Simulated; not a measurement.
In doubt: masses and optical values from hybrid runs of this build are listed as unsure, which bears on the screening that GW takes from such a start; one-shot GW on d or f shells is unsure, so the values of those runs are not to be relied on.

Rows from a G0W0 calculation on CsCu2I3 (Cmcm) (G0W0 on HSE06, plane waves, PAW; 2×2×2 mesh, 447 empty bands, screening to 60 eV), in eV. Spin-orbit coupling is left out.

```tsv
row	k	band	start	Σx	Σc at the solution	Vxc
A	Γ	v1	5.466	-30.165	3.719	-26.336
B	Γ	v2	5.295	-28.195	3.462	-24.586
C	Γ	c3	9.891	-6.983	-2.858	-10.221
D	Γ	v3	5.234	-30.419	3.853	-26.436
E	Γ	c2	9.676	-7.005	-2.905	-10.302
F	Γ	c1	8.828	-6.436	-3.311	-10.219
```

Q: Give the quasiparticle energies and the shift of each level.

The quasiparticle equation reads E = start + Σx + Σc(E) − Vxc.

```tsv
row	E (eV)	shift (eV)
A	5.356	−0.110
B	5.148	−0.147
C	10.271	+0.380
D	5.105	−0.130
E	10.068	+0.392
F	9.300	+0.472
```

The gap over the computed points goes from 3.36 eV to 3.94 eV.

Limits: not at the basis limit; d shell near the gap, gap tends to lie low; no spin-orbit coupling; coarse k mesh.

Run time: 31 s on 1 × NVIDIA GB200 (shared by up to 2 runs) with 24 threads of Arm Neoverse V2, shared host (G0W0, HSE06, CsCu2I3, 12 atoms, k-mesh 2×2×2, cutoff 420 eV, 447 empty bands, screening cutoff 60 eV, contour deformation).

[Paths, hosts, dates, memory and timing lines, banners, echoed tables and standing remarks are left out of the program output.]

[Logs are printed without paths, hosts, clocks, repeated set-up lines and the standing remarks that a program may print on its own settings, such as how far it seeks lower states.]

[Runs of the session that timed out or met a known fault of the program may be left out.]

[Cells called generated may have been cut or substituted from an entry of the Crystallography Open Database or the Materials Project.]

[Hosts, paths, dates, database ids (printed as entryN), source tags and the programs' standing remarks are cut or masked in the printed files.]
